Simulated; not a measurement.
## Optical spectrum of InP, level by level

Aim: to see which settings the spectrum of InP depends on, and what each costs. The cell comes from an older database entry, whose edges can differ from later determinations, mostly by under a per cent.

Main program and level: unnamed code; DFT, PBE, plane-wave PAW, default files, scalar-relativistic, independent-particle optical response without local fields.

The database entry behind the starting cell differs from later determinations by our own check (0.1 to 0.3 % short, probably kX units), so it need not match the best structure at ambient conditions.

### Step 1. Starting point

The structure is cubic, space group F-43m (No. 216). Conventional cell: a = 5.861 Å, b = 5.861 Å, c = 5.861 Å, α = 90.00°, β = 90.00°, γ = 90.00°. In has 4 P at 2.54 Å nearest. Nearest to P lie 4 In at 2.54 Å. Farther neighbours are not listed.

Coordinates:

```cif
data_structure
_symmetry_space_group_name_H-M 'F-43m'
_symmetry_Int_Tables_number 216
_cell_length_a 5.8610
_cell_length_b 5.8610
_cell_length_c 5.8610
_cell_angle_alpha 90.000
_cell_angle_beta 90.000
_cell_angle_gamma 90.000
_cell_volume 201.33
loop_
_atom_site_label
_atom_site_type_symbol
_atom_site_symmetry_multiplicity
_atom_site_Wyckoff_symbol
_atom_site_fract_x
_atom_site_fract_y
_atom_site_fract_z
_atom_site_occupancy
In1 In 4 a 0.00000 0.00000 0.00000 1
P1 P 4 c 0.25000 0.25000 0.25000 1
```

### Step 2. Spectrum

The spectrum is a sum over vertical transitions between filled and empty bands at the fixed density, so many empty bands are needed.

input.yaml reads:

```yaml
crystal:
  lattice:
    - [0.0, 2.9305, 2.9305]
    - [2.9305, 0.0, 2.9305]
    - [2.9305, 2.9305, 0.0]
  atoms:
    - { symbol: In, position: [0.0, 0.0, 0.0] }
    - { symbol: P, position: [0.75, 0.75, 0.75] }
kpoints:
  mp_grid: { grid: [7, 7, 7] }
scf:
  occupations: { method: fixed }
hamiltonian:
  xc: pbe
  pseudopotentials: { kind: paw }
output:
  optics:
    e_range: [0, 22]
    de: 0.05
    sigma: 0.15
    nscf_kmesh: { grid: [10, 10, 10] }
    bands: { spectra_wanted_up_to: 22 }
```

Started as:

```sh
$ dft run input.yaml --threads 4 --pin off --max-ram 8192MiB --backend cpu --events-out ev --progress --plain --runs-dir out
```

Numbers of over 12 decimals in the logs are rounded to 6 here.

The program printed:

```text
[...]
Crystal: 2 atoms, lattice volume = 50.333 Å³
Basis set: ecut = 420 eV, 941 PW (Γ)
Bands: 13, of which v1, the nominal top of the filled ones, is band 9 counted from 1 (8 counted from 0)
[...]
Space group: F-43m (ITA 216), of the structure as read, at distance tolerance 3.7e-5 Å
k-points: 20 of 343 (time reversal used)
[...]
preconditioner: auto → none  [insulator: Δε(μ)=0.702 eV  Ē_g=14.743 eV  n_scr=14 (ndim 8)  ℏωp=22.2 eV  f_vac=0.021  ε∞_Penn≈3.3]
[...]
SCF 1 converged in 8 iterations: F = -6353.978111 eV  dr2 = 9.81e-12
[...]
SCF converged after 8 iterations
Free energy (F): -6353.978111 eV
[...]
Fermi energy:    6.998129 eV
[...]
(head of the table of spectra)
# eps_inf(xx yy zz) = 11.402892 11.402892 11.402892
# eps_inf_bands = all
# eps_inf_summed_bands(xx yy zz) = 11.332536 11.332536 11.332536
# eps_inf_completed(xx yy zz) = 11.402892 11.402892 11.402892
# k_sum = mesh_cells
# eps2_relative_error = 0.0018
# eps_inf_relative_error = 0.0037
# f_sum_n_eff(xx yy zz) = 12.796312 12.796312 12.796312 of n_electrons = 18.000000
# f_sum_n_eff_momentum_only(xx yy zz) = 9.853826 9.853826 9.853826
# n_bands = 35
# n_bands_set_by = photon_energy
# valid_up_to_ev = 30.425859
# evaluated_top_ev = 48.200000
# all_electron_strengths = true
# band_completion = completed
# lanczos_steps = 7
# wanted_up_to_ev = 22.000000
# change_inside_cells = 0.0009 (estimated)
```

Elapsed: 7.3 s, on 4 threads of Intel Xeon Platinum 8259CL at 2.50GHz (Skylake/Cascade Lake), shared host; peak memory 0.61 GiB.

This step gave:

* electronic dielectric constant ε∞, mean over x, y and z (by symmetry where fewer were run): 11.40
* absorption onset, first axis (α over 10⁴ cm⁻¹, or the direct gap if that lies higher): 0.8289 eV
* main peak of Im epsilon, first axis: 4.289 eV
* centre of weight of the strongest loss peak in the window: 14.12 eV
* photocurrent from vertical transitions in a film 500 nm thick on a perfect mirror (two passes), AM1.5G, no front reflection, all carriers collected: 54.02 mA/cm²
* least direct gap on the mesh: 0.7148 eV
* bands summed: 35
* spectra valid up to: 30.43 eV
* program's estimate of the k-sum error in Im epsilon: 0.18 %
* electrons in the f-sum: 12.80

The Im ε, any direction has structure finer than the step of the table below, so its rows give means over 1 eV, whole bins alone (the curve runs from 0 to 22 eV). Peaks (eV: height): 2.6: 12.1, 4.3: 29.3.

Im ε, any direction against photon energy; means over each step:

```
photon energy (eV)  Im ε, any direction
                 1                 1.13
                 2                 4.24
                 3                 10.2
                 4                 17.7
                 5                 11.9
                 6                 8.43
                 7                 3.86
                 8                 2.47
                 9                 1.54
                10                 1.11
                11                0.651
                12                0.478
                13                0.387
                14                0.226
                15                0.180
                16                0.230
                17                0.307
                18                0.261
                19                0.381
                20                0.298
                21                0.211
```

### Step 3. Sum at the mesh points, 10×10×10

How good is the plain sum over mesh points?

Edit input.yaml of step 2 so:

```diff
@@ -21,2 +21,3 @@
     nscf_kmesh: { grid: [10, 10, 10] }
+    kdotp_interpolation: "off"
     bands: { spectra_wanted_up_to: 22 }
```

The program printed:

```text
[...]
Crystal: 2 atoms, lattice volume = 50.333 Å³
Basis set: ecut = 420 eV, 941 PW (Γ)
Bands: 13, of which v1, the nominal top of the filled ones, is band 9 counted from 1 (8 counted from 0)
[...]
k-points: 20 of 343 (time reversal used)
[...]
SCF 1 converged in 8 iterations: F = -6353.978111 eV  dr2 = 9.81e-12
[...]
SCF converged after 8 iterations
Free energy (F): -6353.978111 eV
[...]
Fermi energy:    6.998129 eV
[...]
(head of the table of spectra)
# eps_inf(xx yy zz) = 13.073877 13.073877 13.073877
# eps_inf_bands = all
# eps_inf_summed_bands(xx yy zz) = 13.003521 13.003521 13.003521
# eps_inf_completed(xx yy zz) = 13.073877 13.073877 13.073877
# k_sum = mesh_points (output.optics.kdotp_interpolation: off)
# eps_inf_relative_error = 0.1853
# f_sum_n_eff(xx yy zz) = 12.833069 12.833069 12.833069 of n_electrons = 18.000000
# f_sum_n_eff_momentum_only(xx yy zz) = 9.892596 9.892596 9.892596
# n_bands = 35
# n_bands_set_by = photon_energy
# valid_up_to_ev = 30.652433
# evaluated_top_ev = 47.950000
# all_electron_strengths = true
# band_completion = completed
# lanczos_steps = 7
# wanted_up_to_ev = 22.000000
```

The job ended after 4 s (4 threads; peak memory 0.4 GiB; 13 s of CPU time).

Read-outs, printed or worked out from the files:

- electronic dielectric constant ε∞, mean over x, y and z (by symmetry where fewer were run): 13.07
- centre of weight of the strongest loss peak in the window: 14.09 eV
- spectra valid up to: 30.65 eV
- electrons in the f-sum: 12.83

The sum runs over mesh points 0.19 Å⁻¹ apart with no interpolation, so peaks are partly noise of the mesh and static values carry its error.

The Im ε has structure finer than the step of the table below, so its rows give means over 1 eV, whole bins alone (the curve runs from 0 to 22 eV). Peaks (eV: height): base run 2.6: 12.1, 4.3: 29.3; sum at the mesh points, 10×10×10 0.7: 7.70, 1.6: 6.64, 2.4: 12.6, 3.3: 12.3, 4.2: 36.6, 5.0: 23.2, 5.7: 12.4.

The runs together. Table of Im ε by photon energy; means over each step:

```
photon energy (eV)  base run  sum at the mesh points, 10×10×10
                 1      1.13                              2.24
                 2      4.24                              6.25
                 3      10.2                              9.25
                 4      17.7                              17.6
                 5      11.9                              12.3
                 6      8.43                              7.77
                 7      3.86                              4.02
                 8      2.47                              2.45
                 9      1.54                              1.64
                10      1.11                              1.05
                11     0.651                             0.650
                12     0.478                             0.479
                13     0.387                             0.375
                14     0.226                             0.222
                15     0.180                             0.196
                16     0.230                             0.224
                17     0.307                             0.313
                18     0.261                             0.251
                19     0.381                             0.373
                20     0.298                             0.309
                21     0.211                             0.216
```

ε∞ goes from 11.4 to 13.1, the least direct gap stays at 0.715 eV and the centre of weight of the strongest loss peak stays at 14.1 eV, in 54 % of the base run's time.

### Step 4. Norm-conserving files

Norm-conserving potentials need a higher cutoff and treat the core region otherwise than PAW, so they check the potentials.

This step: DFT, PBE, plane waves, norm-conserving files, scalar-relativistic, independent-particle optical response without local fields.

Edit input.yaml of step 3 so:

```diff
@@ -14,3 +14,3 @@
   xc: pbe
-  pseudopotentials: { kind: paw }
+  pseudopotentials: { kind: nc }
 output:
@@ -21,3 +21,2 @@
     nscf_kmesh: { grid: [10, 10, 10] }
-    kdotp_interpolation: "off"
     bands: { spectra_wanted_up_to: 22 }
```

The program printed:

```text
[...]
Crystal: 2 atoms, lattice volume = 50.333 Å³
Basis set: ecut = 952.398519 eV, 3383 PW (Γ)
Bands: 13, of which v1, the nominal top of the filled ones, is band 9 counted from 1 (8 counted from 0)
[...]
k-points: 20 of 343 (time reversal used)
[...]
SCF 1 converged in 7 iterations: F = -1996.535793 eV  dr2 = 1.25e-8
[...]
SCF converged after 7 iterations
Free energy (F): -1996.535793 eV
[...]
Fermi energy:    7.149314 eV
[...]
(head of the table of spectra)
# eps_inf(xx yy zz) = 11.487212 11.487212 11.487212
# eps_inf_bands = all
# eps_inf_summed_bands(xx yy zz) = 11.397067 11.397067 11.397067
# eps_inf_completed(xx yy zz) = 11.487212 11.487212 11.487212
# k_sum = mesh_cells
# eps2_relative_error = 0.0017
# eps_inf_relative_error = 0.0037
# f_sum_n_eff(xx yy zz) = 13.681548 13.681548 13.681548 of n_electrons = 18.000000
# f_sum_n_eff_momentum_only(xx yy zz) = 12.458323 12.458323 12.458323
# n_bands = 35
# n_bands_set_by = photon_energy
# valid_up_to_ev = 29.957439
# evaluated_top_ev = 48.000000
# band_completion = completed
# lanczos_steps = 11
# wanted_up_to_ev = 22.000000
# change_inside_cells = 0.0007 (estimated)
```

Elapsed: 13 s, on 4 threads; peak memory 0.74 GiB; 51 s of CPU time.

Numbers from this step:

```
electronic dielectric constant ε∞, mean over x, y and z (by symmetry where fewer were run)                                                          : 11.49
absorption onset, first axis (α over 10⁴ cm⁻¹, or the direct gap if that lies higher)                                                               : 0.8210 eV
main peak of Im epsilon, first axis                                                                                                                 : 4.285 eV
centre of weight of the strongest loss peak in the window                                                                                           : 13.84 eV
photocurrent from vertical transitions in a film 500 nm thick on a perfect mirror (two passes), AM1.5G, no front reflection, all carriers collected : 54.42 mA/cm²
least direct gap on the mesh                                                                                                                        : 0.7055 eV
spectra valid up to                                                                                                                                 : 29.96 eV
program's estimate of the k-sum error in Im epsilon                                                                                                 : 0.17 %
electrons in the f-sum                                                                                                                              : 13.68
```

The Im ε has structure finer than the step of the table below, so its rows give means over 1 eV, whole bins alone (the curve runs from 0 to 22 eV). Peaks (eV: height): base run 2.6: 12.1, 4.3: 29.3; norm-conserving files 2.6: 12.1, 4.3: 29.3.

The runs together. Im ε against photon energy; means over each step:

```
photon energy (eV)  base run  norm-conserving files
                 1      1.13                   1.15
                 2      4.24                   4.30
                 3      10.2                   10.1
                 4      17.7                   17.7
                 5      11.9                   11.9
                 6      8.43                   8.47
                 7      3.86                   3.89
                 8      2.47                   2.49
                 9      1.54                   1.55
                10      1.11                   1.12
                11     0.651                  0.655
                12     0.478                  0.482
                13     0.387                  0.394
                14     0.226                  0.230
                15     0.180                  0.181
                16     0.230                  0.245
                17     0.307                  0.376
                18     0.261                  0.324
                19     0.381                  0.528
                20     0.298                  0.436
                21     0.211                  0.290
```

ε∞ goes from 11.4 to 11.5, the least direct gap goes from 0.715 to 0.705 eV, the onset goes from 0.829 to 0.821 eV and the main peak stays at 4.29 eV, at 1.8 times the base run's time.

### Step 5. Cost and result

Times are for 4 threads of Intel Xeon Platinum 8259CL at 2.50GHz (Skylake/Cascade Lake), shared host. Results by setting:

```
no.                                                 run  electronic dielectric constant ε∞, mean over x, y and z (by symmetry where fewer were run)  centre of weight of the strongest loss peak in the window (eV)  least direct gap on the mesh (eV)   time  memory (GiB)
  1                                            spectrum                                                                                       11.40                                                           14.12                             0.7148  7.3 s          0.61
  2  sum at the mesh points, 10×10×10 (k not converged)                                                                                       13.07                                                           14.09                             0.7148    4 s          0.40
  3                               norm-conserving files                                                                                       11.49                                                           13.84                             0.7055   13 s          0.74
```

### Step 6. Outcome

| Item | Value |
| --- | --- |
| electronic dielectric constant ε∞, mean over x, y and z (by symmetry where fewer were run) (independent particles) | 11.4 |
| absorption onset, first axis (α over 10⁴ cm⁻¹, or the direct gap if that lies higher) | 0.829 eV |
| main peak of Im epsilon, first axis | 4.29 eV |
| centre of weight of the strongest loss peak in the window, first axis | 14.1 eV |
| photocurrent from vertical transitions in a film 500 nm thick on a perfect mirror (two passes), AM1.5G, no front reflection, all carriers collected | 54.0 mA/cm² |

In words: ε∞ moves most in “sum at the mesh points, 10×10×10” (+15 %). It changes by under 1 % in “norm-conserving files”. The absorption coefficient passes 10⁴ cm⁻¹ at 0.83 eV, in the infrared, so it absorbs across the visible. Across the runs of step 5 the electronic dielectric constant ε∞, mean over x, y and z (by symmetry where fewer were run) runs from 11.4 (spectrum) to 13.1 (sum at the mesh points, 10×10×10 (k not converged)), while the wall time spans a factor of 3.3. Excitons and phonon-assisted transitions are missing, and so are local fields; PBE gaps are as a rule too small, which pulls the onset down and ε∞ up. In the base run ε includes the program's bounded estimate of what the bands above those summed add. Spin-orbit coupling is left out although heavy atoms are present.

[Logs are printed without paths, hosts, clocks, repeated set-up lines and the standing remarks that a program may print on its own settings, such as how far it seeks lower states.]

[Hosts, paths, dates, database ids (printed as entryN), source tags and the programs' standing remarks are cut or masked in the printed files.]
